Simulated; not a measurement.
Consider VClO, space group Pmmn.

```xyz
12
Lattice="6.6000 0.0000 0.0000 0.0000 3.7800 0.0000 0.0000 0.0000 7.9100" Properties=species:S:1:pos:R:3 pbc="T T T"
V     0.0000    1.8900    0.9081
V     3.3000    1.8900    0.9081
V     1.6500    0.0000    7.0019
V     4.9500    0.0000    7.0019
Cl    1.6500    1.8900    2.5937
Cl    4.9500    1.8900    2.5937
Cl    0.0000    0.0000    5.3163
Cl    3.3000    0.0000    5.3163
O     1.6500    1.8900    7.5477
O     4.9500    1.8900    7.5477
O     0.0000    0.0000    0.3623
O     3.3000    0.0000    0.3623
```

Level of theory: PBEsol with U = 3.2 eV on V d; plane-wave spin-polarised DFT, collinear, default PAW files, self-consistent single point. Run with cutoff 420 eV, 4×6×4 k-mesh, Fermi-Dirac occupations, smearing width 0.02 eV, search for lower states off, initial order antiferro q=(1/2,0,0) +-+-, supercell matrix ([2, 0, 0], [0, 1, 0], [0, 0, 1]), start orbitals matrices of the lowest run so far, PAW set soft 2, starting moments 2 -2 2 -2 0 0 0 0 0 0 0 0 μB. Functional: PBEsol with U = 3.2 eV on V d. The cell is a database entry; whether it is the phase that this substance takes at low temperature was not checked, so the results belong to this structure alone. The program's own search for lower states was off in the run that this rests on.

Q: What does the calculation give for the site moment?

Opposed moments of equal size cancel, so the cell has no net moment. Symmetry leaves 3 kinds of site among the 12 atoms, and equivalent atoms carry values of equal size. Of the site moment by atom, the largest in size is 1.51 μB, on V1.

Site moment by atom:

| atom | site moment (μB) |
| --- | --- |
| V1 | 1.51 |
| V2 | -1.51 |
| V3 | 1.51 |
| V4 | -1.51 |
| Cl5 | 0.00 |
| Cl6 | 0.00 |
| Cl7 | 0.00 |
| Cl8 | 0.00 |
| O9 | -0.01 |
| O10 | 0.01 |
| O11 | -0.01 |
| O12 | 0.01 |

Measured cost: 33 s on 4 threads of Intel Xeon Platinum 8488C (Sapphire Rapids), shared host (SCF, PBEsol+U, spin-polarised, VClO, 12 atoms, k-mesh 4×6×4, cutoff 420 eV).

[Logs and program files are shortened in this print: banners, set-up blocks, solver, clock and traceback lines can be left out without a mark of their own.]

[Logs are printed without paths, hosts, clocks, repeated set-up lines and the standing remarks that a program may print on its own settings, such as how far it seeks lower states.]

[Hosts, paths, dates, database ids (printed as entryN), source tags and the programs' standing remarks are cut or masked in the printed files.]

[Where a cell is said to come from a database of computed structures, the database is the Materials Project.]
